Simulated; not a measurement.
# What other settings do to the phonons of SiC (Moissanite, P6_3mc)

Which inputs matter for the phonons of SiC (Moissanite, P6_3mc), and which break the run?

Calculated with an electronic-structure code; DFT LDA, scalar-relativistic, plane waves, PAW.

**1. The starting structure**

The structure is hexagonal, space group P6_3mc (No. 186). The conventional cell has a = 3.056 Å, b = 3.056 Å, c = 5.016 Å, α = 90.00°, β = 90.00°, γ = 120.00°. Nearest to Si lie 4 C at 1.87 to 1.89 Å. Nearest to C lie 4 Si at 1.87 to 1.89 Å. Farther neighbours are not listed.

**2. Modes at Γ**

The cell comes from relaxations at this level that are not shown. The zone centre is the only wavevector solved here; it holds the modes that light can see, as far as symmetry allows. The response to a homogeneous field gives the Born charges and the dielectric tensor, and its change with displacement the Raman tensors.

Input file input.yaml:

```yaml
crystal:
  lattice:
    - [3.0564377509, 0.0, 0.0]
    - [-1.5282188755, 2.6469527374, 0.0]
    - [0.0, 0.0, 5.0158033645]
  atoms:
    - { symbol: Si, position: [0.3333333333, 0.6666666667, 0.0045875659] }
    - { symbol: Si, position: [0.6666666667, 0.3333333333, 0.5045875659] }
    - { symbol: C, position: [0.3333333333, 0.6666666667, 0.3804124341] }
    - { symbol: C, position: [0.6666666667, 0.3333333333, 0.8804124341] }
kpoints:
  mp_grid: { grid: [9, 9, 6] }
hamiltonian:
  xc: lda
scf:
  occupations: { method: fixed }
output:
  eigenvalues: true
phonons:
  method: dfpt
  dielectric: true
  rigid_motions: translations
  raman: true
```

The run is started by

```bash
$ dft run input.yaml --threads 4 --pin off --max-ram 7168MiB --backend cpu --events-out ev --progress --plain --runs-dir out
```

Numbers of over 12 decimals in the logs are rounded to 6 here.

What it wrote:

```text
Engine: dft, aarch64-unknown-linux-gnu
Pseudopotentials: kind: paw
Pseudopotential: Si, paw, valence charge 4, recommended cutoff 420 eV (normal), Si.paw
Pseudopotential: C, paw, valence charge 4, recommended cutoff 420 eV (normal), C.paw
Functional definition: SPW92
  exchange = slater_x
  correlation = pw_c
Crystal: 4 atoms, lattice volume = 40.579 Å³
Basis set: ecut = 420 eV, 785 PW (Γ), exchange–correlation on 48×48×72 points (8 copies of the dense FFT grid, shifted against one another)
Bands: 12, of which v1, the nominal top of the filled ones, is band 8 counted from 1 (7 counted from 0)
Symmetry: 12 space group operations
k-points: 140 of 486 (irreducible under 2 space group operations, time reversal used)
Non-local potential: Si, projectors of the file, l = 0: 2, l = 1: 2, l = 2: 2
Non-local potential: C, projectors of the file, l = 0: 2, l = 1: 2, l = 2: 1
PAW form: soft (Blöchl's): semilocal exchange-correlation on the pseudo side does not see the compensation charge
PAW frozen core: Si, regenerated for the run's functional, and the local potential with it (the file was generated under x = pbe(κ = 0.804, μ = 0.219515), c = pbe(β = 0.066725))
PAW frozen core: C, regenerated for the run's functional, and the local potential with it (the file was generated under x = pbe(κ = 0.804, μ = 0.219515), c = pbe(β = 0.066725))
PAW one-centre angular grid: Si, 110 points (default); XC on 64 Gauss nodes
PAW one-centre angular grid: C, 110 points (default); XC on 64 Gauss nodes
Initial density: superposition of atomic densities (neutral atoms: chi_scale 0, normalization atom), corrected by the library's trained network
Initial wavefunctions: pseudopotential atomic-orbital guess
Functional: x = slater, c = lda
SCF iter   1: F=—  HF=-1704.399755 eV  |F-HF|=—  |Δ(HF+E_count)|=         —  Δρ=7.74e-3  dr2=2.51e-2  ethr=1.77e-3  ⟨swp⟩=4.2  Hψ=9678  notcnv=0  defer=275
preconditioner: auto → none  [insulator: Δε(μ)=2.049 eV  Ē_g=11.903 eV  n_scr=2 (ndim 8)  ℏωp=23.3 eV  f_vac=0.000  ε∞_Penn≈4.8]
SCF iter   2: F=—  HF=-1704.392819 eV  |F-HF|=—  |Δ(HF+E_count)|=   6.94e-3  Δρ=3.45e-3  dr2=2.20e-3  ethr=1.57e-4  ⟨swp⟩=2.9  Hψ=4056  notcnv=0  defer=277
SCF iter   3: F=—  HF=-1704.392230 eV  |F-HF|=—  |Δ(HF+E_count)|=   5.89e-4  Δρ=1.42e-3  dr2=3.42e-4  ethr=1.38e-5  ⟨swp⟩=2.7  Hψ=2971  notcnv=0  defer=276
SCF iter   4: F=—  HF=-1704.392146 eV  |F-HF|=—  |Δ(HF+E_count)|=   8.36e-5  Δρ=3.49e-4  dr2=2.12e-5  ethr=2.14e-6  ⟨swp⟩=1.0  Hψ=1680  notcnv=0  defer=22
SCF iter   5: F=—  HF=-1704.392142 eV  |F-HF|=—  |Δ(HF+E_count)|=   4.37e-6  Δρ=3.49e-5  dr2=2.21e-7  ethr=1.32e-7  ⟨swp⟩=2.0  Hψ=2626  notcnv=0
SCF iter   6: F=—  HF=-1704.392142 eV  |F-HF|=—  |Δ(HF+E_count)|=   3.57e-7  Δρ=3.38e-6  dr2=1.72e-9  ethr=1.38e-9  ⟨swp⟩=2.0  Hψ=2647  notcnv=0
SCF iter   7: F=-1704.392142 eV  HF=-1704.392142 eV  |F-HF|=1.82e-12  |Δ(HF+E_count)|=  6.82e-12  Δρ=2.42e-7  dr2=9.65e-12  ethr=1.00e-12  ⟨swp⟩=7.2  Hψ=9886  notcnv=0
SCF 1 converged in 7 iterations: F = -1704.392142 eV  dr2 = 9.65e-12
  greatest PAW one-centre occupation: 0.640 electrons in one spin orbital (limit 2), on the C atom at site 3 (counted from 0), in its partial waves of l = 0
NSCF: frozen V_eff on 4 k-points
DFPT response loops at Γ: preconditioner auto → Resta (q_TF=auto, 2.336 Å⁻¹)  ε∞=5.3 (no band partly filled); β = 1.00, the filter's whole step (`scf.mixing.beta` (0.50) is not read by the response loops at its default; to damp them type it under 1.00, their step now; it binds the ground state too); Broyden in place of MSR1
── the response to a field inside a basis, on 14×14×8 k-points: an SCF that follows is theirs, and a resumed run solves both again ──
Bands: 9, of which v1, the nominal top of the filled ones, is band 8 counted from 1 (7 counted from 0)
k-points: 224
Initial density: handed on by an earlier stage of this run
Initial wavefunctions: pseudopotential atomic-orbital guess (no wavefunctions were taken with the density)
Eigensolver: Dense (224 Hₖ)
SCF iter   1: F=—  HF=-1704.396752 eV  |F-HF|=—  |Δ(HF+E_count)|=         —  Δρ=3.88e-4  dr2=9.55e-6  ethr=1.00e-1
preconditioner: auto → none  [insulator: Δε(μ)=2.269 eV  Ē_g=10.160 eV  n_scr=2 (ndim 8)  ℏωp=23.3 eV  f_vac=0.000  ε∞_Penn≈6.3]
SCF iter   2: F=—  HF=-1704.396754 eV  |F-HF|=—  |Δ(HF+E_count)|=   1.82e-6  Δρ=1.89e-4  dr2=2.17e-6  ethr=5.97e-8
SCF iter   3: F=—  HF=-1704.396755 eV  |F-HF|=—  |Δ(HF+E_count)|=   9.80e-7  Δρ=3.93e-5  dr2=4.48e-7  ethr=1.36e-8
SCF iter   4: F=—  HF=-1704.396755 eV  |F-HF|=—  |Δ(HF+E_count)|=   1.22e-7  Δρ=3.54e-6  dr2=1.62e-9  ethr=2.80e-9
SCF iter   5: F=-1704.396755 eV  HF=-1704.396755 eV  |F-HF|=4.55e-13  |Δ(HF+E_count)|=  5.66e-11  Δρ=2.53e-7  dr2=9.56e-12  ethr=1.01e-11
SCF 1 converged in 5 iterations: F = -1704.396755 eV  dr2 = 9.56e-12
DFPT response loops at Γ: preconditioner auto → Resta (q_TF=auto, 2.336 Å⁻¹)  ε∞=5.1 (no band partly filled); β = 1.00, the filter's whole step (`scf.mixing.beta` (0.50) is not read by the response loops at its default; to damp them type it under 1.00, their step now; it binds the ground state too); Broyden in place of MSR1
DFPT response loops at Γ: mixed as the last ones told, above
SCF converged after 7 iterations
Free energy (F): -1704.392142 eV
Harris-Foulkes:  -1704.392142 eV  (|F-HF|=1.82e-12)
Internal energy: -1704.392142 eV  (E = F + TS)
E sigma→0 (E₀):  -1704.392142 eV
Fermi energy:    9.638660 eV
--- Per-component energies (eV) ---
  E_band       = 57.306211
  E_kinetic    = 273.699632
  E_local      = -211.952611  (includes V_loc(G=0)·N_el)
  E_nonlocal   = 108.322941
  E_hartree    = 64.083190
  E_xc         = -210.216030
  E_vxc        = -219.761564  (∫ρ·V_xc dr)
  E_paw        = -1156.145331  (= ΣΔE_a)
  E_vpaw       = -21.168578  (= ΣTr[D̂ρ^β])
  E_aug_tail   = 0.000030  (compensation charges beyond the density's cutoff)
  E_ewald      = -572.478290
  E_core_change = 0.294326  (= ΣΔE_core)
  E_smearing   = -0.000000  (= −TS)
  E_closure    = -0.000000  (closes the sum)
  Σ components = -1704.392142   (vs F -1704.392142, Δ=0.00e0)
--- Band table (eV; the first three rows and the last of 140) ---
  k-point 0: bands = [... 4 lower, 8.3135, 9.5261, 9.6387, 9.6387, 14.5547, 16.0450, 16.3144, 16.3144]
  k-point 1: bands = [... 4 lower, 8.3900, 8.7967, 9.5354, 9.5354, 14.6788, 16.3581, 16.3581, 16.5608]
  k-point 2: bands = [... 4 lower, 8.6068, 8.6068, 9.2652, 9.2652, 15.0447, 16.3716, 16.5591, 16.5591]
  k-point 139: bands = [... 4 lower, 5.5025, 5.5025, 7.3536, 7.3536, 14.5238, 14.5238, 16.8108, 16.8108]
--- Phonons (Γ-DFPT): 4 representative perturbations + reference, on 140 of 486 k-points (Σ response iterations 12) ---
  k mesh reduced under 2 symmetry operations, with k and −k counted as one. Each operation leaves every solved perturbation unchanged. A smaller set is not considered because the run solves the response to a homogeneous field
  ASR residual: 2.368e-4 → 0.000e0 eV/Å²; symmetrization residual: 1.738e-6 eV/Å²
  ASR residual per site (eV/Å²): 6.28e-5 6.28e-5 2.37e-4 2.37e-4
  Γ frequencies (cm⁻¹): 0.00 0.00 0.00 257.93 257.93 599.14 767.49 767.49 770.91 801.08 801.08 840.51
  ε∞ (high-frequency dielectric tensor):
        6.892068     0.000000    -0.000000
        0.000000     6.892068    -0.000000
       -0.000000    -0.000000     7.245688
  ε⁰ (static dielectric tensor: ions relaxed, cell fixed):
       10.150900     0.000000    -0.000000
        0.000000    10.150900    -0.000000
       -0.000000    -0.000000    11.302406
  ε⁰ − ε∞ (ionic part):
        3.258831    -0.000000    -0.000000
       -0.000000     3.258831    -0.000000
       -0.000000    -0.000000     4.056718
  softest optical mode at Γ: 257.93 cm⁻¹; the repairs (sum rule, projections) moved no ω² at Γ by more than (2.42 cm⁻¹)²
  Born effective charges Z* (e; rows j = field, columns β = displacement):
    site 0:
         2.69343    0.00000   -0.00000
         0.00000    2.69343    0.00000
        -0.00000    0.00000    2.89197
    site 1:
         2.69343    0.00000   -0.00000
         0.00000    2.69343   -0.00000
        -0.00000   -0.00000    2.89197
    site 2:
        -2.69343   -0.00000    0.00000
        -0.00000   -2.69343    0.00000
         0.00000   -0.00000   -2.89197
    site 3:
        -2.69343   -0.00000    0.00000
        -0.00000   -2.69343   -0.00000
         0.00000    0.00000   -2.89197
  Z* charge neutrality: 3.780e-3 e pre-enforcement
  solved inside a basis spanned on kpoints, on 14×14×8 k-points transformed towards the longest dipole: ε∞ is read to err by 3.3e-2, Z* by 2.0e-2 e (field_mesh: kpoints solves on kpoints); Z* is corrected for what the basis lacks
  Raman tensors (in the event stream and the table raman_tensors.tsv): an entry may err by 2.0e-2 Å², one of the second-order susceptibility by 6.1e-2 pm/V (basis, points and sum rule); their sum over the sites missed zero by 4.832e-5 Å² ahead of its enforcement
  optical modes at Γ without the LO–TO term, one row a degenerate level:
      ω (cm⁻¹)  modes    IR ((D/Å)²/amu)  static Raman (Å⁴/amu)  depolarisation
        257.93      2             0.0000                 0.1572           0.750
        599.14      1             0.0000                 0.0000               —
        767.49      2             0.0000                19.7720           0.750
        770.91      1            45.8698                58.5134           0.748
        801.08      2            79.5760                16.6859           0.750
        840.51      1             0.0000                 0.0000               —
  optical modes at Γ + LO–TO along q̂ = [1.0000, 0.0000, 0.0000]:
      ω (cm⁻¹)  modes    IR ((D/Å)²/amu)  static Raman (Å⁴/amu)  depolarisation
        257.93      2             0.0000                 0.1572           0.750
        599.14      1             0.0000                 0.0000               —
        767.49      2             0.0000                19.7720           0.750
        770.91      1            45.8698                58.5134           0.748
        801.08      1            39.7880                 8.3429           0.750
        840.51      1             0.0000                 0.0000               —
        972.19      1            39.7880                35.6822           0.750
  optical modes at Γ + LO–TO along q̂ = [0.0000, 1.0000, 0.0000]:
      ω (cm⁻¹)  modes    IR ((D/Å)²/amu)  static Raman (Å⁴/amu)  depolarisation
        257.93      2             0.0000                 0.1572           0.750
        599.14      1             0.0000                 0.0000               —
        767.49      2             0.0000                19.7720           0.750
        770.91      1            45.8698                58.5134           0.748
        801.08      1            39.7880                 8.3429           0.750
        840.51      1             0.0000                 0.0000               —
        972.19      1            39.7880                35.6822           0.750
  optical modes at Γ + LO–TO along q̂ = [0.0000, 0.0000, 1.0000]:
      ω (cm⁻¹)  modes    IR ((D/Å)²/amu)  static Raman (Å⁴/amu)  depolarisation
        257.93      2             0.0000                 0.1572           0.750
        599.14      1             0.0000                 0.0000               —
        767.49      2             0.0000                19.7720           0.750
        801.08      2            79.5760                16.6859           0.750
        840.51      1             0.0000                 0.0000               —
        962.83      1            45.8698               113.7922           0.709
```

Wall time 4.2 min (4 threads of Arm Neoverse N1, shared host); peak memory 1.5 GiB.

Numbers from this step:

| Item | Value |
| --- | --- |
| gap on the k-mesh | 2.132 eV |
| volume per atom | 10.14 Å³ |
| sum-rule residual before enforcement | 2.37e-4 eV/Å² |
| miss of the charge sum rule | 0.003780 e |
| estimated error of the dielectric tensor | 0.03347 |
| estimated error of the Born charges | 0.02008 e |
| point group | 6mm |
| highest optical mode at the zone centre (no LO-TO term) | 840.5 cm⁻¹ |
| lowest optical zone-centre mode | 257.9 cm⁻¹ |
| mean high-frequency dielectric constant | 7.010 |
| largest Born charge (third of the trace) | 2.760 e |
| mean static dielectric constant | 10.53 |
| top of the zone-centre spectrum with the field | 972.2 cm⁻¹ |

Without the LO-TO term. Patterns of degenerate modes are one choice out of their space. The modes at Γ (shares of kinetic energy by element, %):

```tsv
mode	frequency (cm⁻¹)	symmetry	Si %	C %
1	0.0	acoustic	70	30
2	0.0	acoustic	70	30
3	0.0	acoustic	70	30
4	257.9	E2	74	26
5	257.9	E2	74	26
6	599.1	B1	100	0
7	767.5	E2	26	74
8	767.5	E2	26	74
9	770.9	A1	30	70
10	801.1	E1	30	70
11	801.1	E1	30	70
12	840.5	B1	0	100
```

Displacements in mode 5 (257.9 cm⁻¹), the largest set to 1:
```
Si1  0.17  1.00  0.00
Si2 -0.17 -1.00  0.00
C3  -0.16 -0.92  0.00
C4   0.16  0.92  0.00
```

Displacements in mode 6 (599.1 cm⁻¹), the largest set to 1:
```
Si1  0.00  0.00 -1.00
Si2  0.00  0.00  1.00
C3   0.00  0.00  0.02
C4   0.00  0.00 -0.02
```

Before it was imposed, the acoustic sum rule was missed by 2.4e-4 eV/Å² and the charge sum rule by 0.0038 e. Small misses are needed for a sound result but don't prove that mesh and cutoff are converged. The lowest optical mode is real, 258 cm⁻¹.

**3. Test: looser force threshold**

The change under test: looser force threshold. Small displacements give small forces, which a loose threshold can swamp. Against the base run the input also has finite displacements, to which this key belongs, in place of linear response, in the unit cell, no field response, no Raman tensors and a cap on SCF iterations.

Edit input.yaml of step 2 so:

```diff
@@ -16,2 +16,3 @@
   occupations: { method: fixed }
+  max_iter: 50
 output:
@@ -19,5 +20,5 @@
 phonons:
-  method: dfpt
-  dielectric: true
-  rigid_motions: translations
-  raman: true
+  method: fd
+  supercell: [1, 1, 1]
+  dr2_threshold: 0.0001
+  amplitude: 0.002
```

What it wrote:

```text
Warning: phonons.dr2_threshold = 1e-4 eV is looser than this run's default, which is 1e-7 eV or tighter. The error in the forces grows as the threshold's square root, so leave the key out unless less accurate forces are enough
[...]
Crystal: 4 atoms, lattice volume = 40.579 Å³
Basis set: ecut = 420 eV, 785 PW (Γ)
Bands: 12, of which v1, the nominal top of the filled ones, is band 8 counted from 1 (7 counted from 0)
Symmetry: 12 space group operations
k-points: 48 of 486 (time reversal used)
[...]
SCF iter   1: F=—  HF=-1704.399754 eV  |F-HF|=—  |Δ(HF+E_count)|=         —  Δρ=7.73e-3  dr2=2.51e-2  ethr=1.77e-3  ⟨swp⟩=4.2  Hψ=3328  notcnv=0  defer=91
[...]
SCF iter   6: F=-1704.392141 eV  HF=-1704.392141 eV  |F-HF|=1.54e-10  |Δ(HF+E_count)|=   2.94e-8  Δρ=3.34e-6  dr2=1.66e-9  ethr=1.45e-9  ⟨swp⟩=7.0  Hψ=3605  notcnv=0
SCF 1 converged in 6 iterations: F = -1704.392141 eV  dr2 = 1.66e-9
[...]
Symmetry: 2 space group operations
k-points: 140 of 486 (time reversal used)
[...]
iter 1 solved again at ethr=5.69e-8 eV; its pass at ethr=3.10e-3 eV (dr2=9.10e-6 eV) is discarded
[...]
SCF iter   2: F=-1704.392095 eV  HF=-1704.392096 eV  |F-HF|=1.00e-6  |Δ(HF+E_count)|=   2.75e-6  Δρ=7.16e-5  dr2=1.70e-6  ethr=5.69e-8  ⟨swp⟩=4.0  Hψ=7824  notcnv=0
SCF 2 converged in 2 iterations: F = -1704.392095 eV  dr2 = 1.70e-6
[...]
SCF iter   2: F=-1704.392094 eV  HF=-1704.392095 eV  |F-HF|=3.30e-7  |Δ(HF+E_count)|=   3.02e-7  Δρ=3.83e-5  dr2=5.22e-7  ethr=1.06e-8  ⟨swp⟩=5.2  Hψ=6371  notcnv=0
SCF 3 converged in 2 iterations: F = -1704.392094 eV  dr2 = 5.22e-7
[...]
SCF iter   2: F=-1704.392095 eV  HF=-1704.392099 eV  |F-HF|=4.03e-6  |Δ(HF+E_count)|=   1.50e-5  Δρ=9.53e-5  dr2=5.38e-6  ethr=2.22e-7  ⟨swp⟩=4.2  Hψ=8012  notcnv=0
SCF 4 converged in 2 iterations: F = -1704.392095 eV  dr2 = 5.38e-6
[...]
SCF iter   2: F=-1704.392098 eV  HF=-1704.392099 eV  |F-HF|=1.17e-6  |Δ(HF+E_count)|=   1.22e-6  Δρ=4.73e-5  dr2=1.45e-6  ethr=3.37e-8  ⟨swp⟩=5.7  Hψ=6755  notcnv=0
SCF 5 converged in 2 iterations: F = -1704.392098 eV  dr2 = 1.45e-6
SCF converged after 6 iterations
Free energy (F): -1704.392141 eV
[...]
Internal energy: -1704.392141 eV  (E = F + TS)
E sigma→0 (E₀):  -1704.392141 eV
Fermi energy:    9.638657 eV
[...]
--- Forces (eV/Å), atoms counted from 1 ---
  atom   1  Si     0.00000000     0.00000000     0.00059042
  atom   2  Si    -0.00000000    -0.00000000     0.00059042
  atom   3  C      0.00000000    -0.00000000    -0.00060927
  atom   4  C     -0.00000000     0.00000000    -0.00060927
  max |Σ_I F_I| component: 3.77e-5 eV/Å
--- Band table (eV; the first three rows and the last of 48) ---
  k-point 0: bands = [... 4 lower, 8.3135, 9.5261, 9.6387, 9.6387, 14.5547, 16.0449, 16.3144, 16.3144]
  k-point 1: bands = [... 4 lower, 8.3900, 8.7967, 9.5354, 9.5354, 14.6788, 16.3581, 16.3581, 16.5608]
  k-point 2: bands = [... 4 lower, 8.6068, 8.6068, 9.2652, 9.2652, 15.0447, 16.3716, 16.5591, 16.5591]
  k-point 47: bands = [... 4 lower, 3.8754, 3.8754, 7.8899, 7.8899, 14.7508, 14.7508, 15.5835, 15.5835]
--- Phonons: 4 displaced members + reference (amplitude 0.002 Å, Σ member SCF iterations 8) ---
  symmetry images taken by strict's conditions (phonons.symmetry_images: auto; settled by no image being taken that strict refuses); asymmetry of the core-correction force 5.3e-8 eV/Å at the most on a site, 1.3e-7 eV/Å summed over every site of the supercell
  ASR residual: 7.855e-1 → 0.000e0 eV/Å²; symmetrization residual: 3.665e-3 eV/Å²
  largest component of a force at the reference: 6.1e-4 eV/Å
  ASR residual per site (eV/Å²): 8.45e-2 8.45e-2 7.86e-1 7.86e-1
[...]
density of states and harmonic sums: on the 23×23×12 q-mesh, interpolated from the force constants of a 1×1×1 supercell (no non-analytic term)
  largest difference from the sums on the solved wave vectors: F 1.80e-1 eV, S 4.39e-4 and C_V 2.58e-4 eV/K
  zero-point energy: 0.418038 eV/cell   skipped modes (ω ≤ 0): 3   left out of the sums: 3.94e-5 of the cell's modes: C_V's classical limit lies that fraction below 3 k_B per atom; for a crystal, a wire or a layer, F and S can be off by more, and a phonons.interpolated_qmesh denser along its periods is the remedy for the sampling
```

It took 8.1 s on 4 threads; peak memory 0.39 GiB.

The run finished. A setting was moved off its sound value on purpose, so it serves as a test and not as the result.

The fault put into the input: a force threshold too loose for the displacement.

(Continued in part 2 of 2.)

[Logs are printed without paths, hosts, clocks, repeated set-up lines and the standing remarks that a program may print on its own settings, such as how far it seeks lower states.]

[Hosts, paths, dates, database ids (printed as entryN), source tags and the programs' standing remarks are cut or masked in the printed files.]
